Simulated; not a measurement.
```xyz
2
Lattice="2.816 0.000 0.000 0.000 2.816 0.000 0.000 0.000 2.816" Properties=species:S:1:pos:R:3 pbc="T T T" subject="AlFe (Pm-3m): thermal expansion from first principles" method="DFT LDA, scalar-relativistic, plane waves, PAW" program="unnamed code" settings_of_one_run="cutoff 487.2 eV, 16×16×16 k-mesh, Gaussian occupations, smearing width 0.15 eV, collinear spin, search for lower states off, highest temperature 900 K, 4×4×4 q-mesh, PAW set soft 2, starting moments 0 0.7 μB" cost="6 runs, 34 min in all on 8 threads of Arm Neoverse V1, shared host (the runs of this entry)" notes="The run is spin-polarised, with a total moment of 0.63 μB a cell (absolute 0.69). The program’s warnings: thermal expansion settings." settings_of_these_figures="LDA, 487.2 eV, k 16×16×16, q 4×4×4" volume_expansion_coefficient_at_298_k="30.62 1e-6/K" c_p_at_298_k="22.73 J/mol-atom/K" entropy_at_298_k="23.50 J/mol-atom/K" isothermal_bulk_modulus_at_298_k="193.9 GPa" grueneisen_parameter_at_298_k="1.805" volume_at_298_k="11.29 Å³/atom" principal_linear_expansion_coefficients_at_298_k="10.21, 10.21, 10.21 1e-6/K"
Al    0.000    0.000    0.000
Fe    1.408    1.408    1.408
```

[Logs are printed without paths, hosts, clocks, repeated set-up lines and the standing remarks that a program may print on its own settings, such as how far it seeks lower states.]

[Hosts, paths, dates, database ids (printed as entryN), source tags and the programs' standing remarks are cut or masked in the printed files.]

[A step with changed settings may run another functional than the one named; its input shows which.]
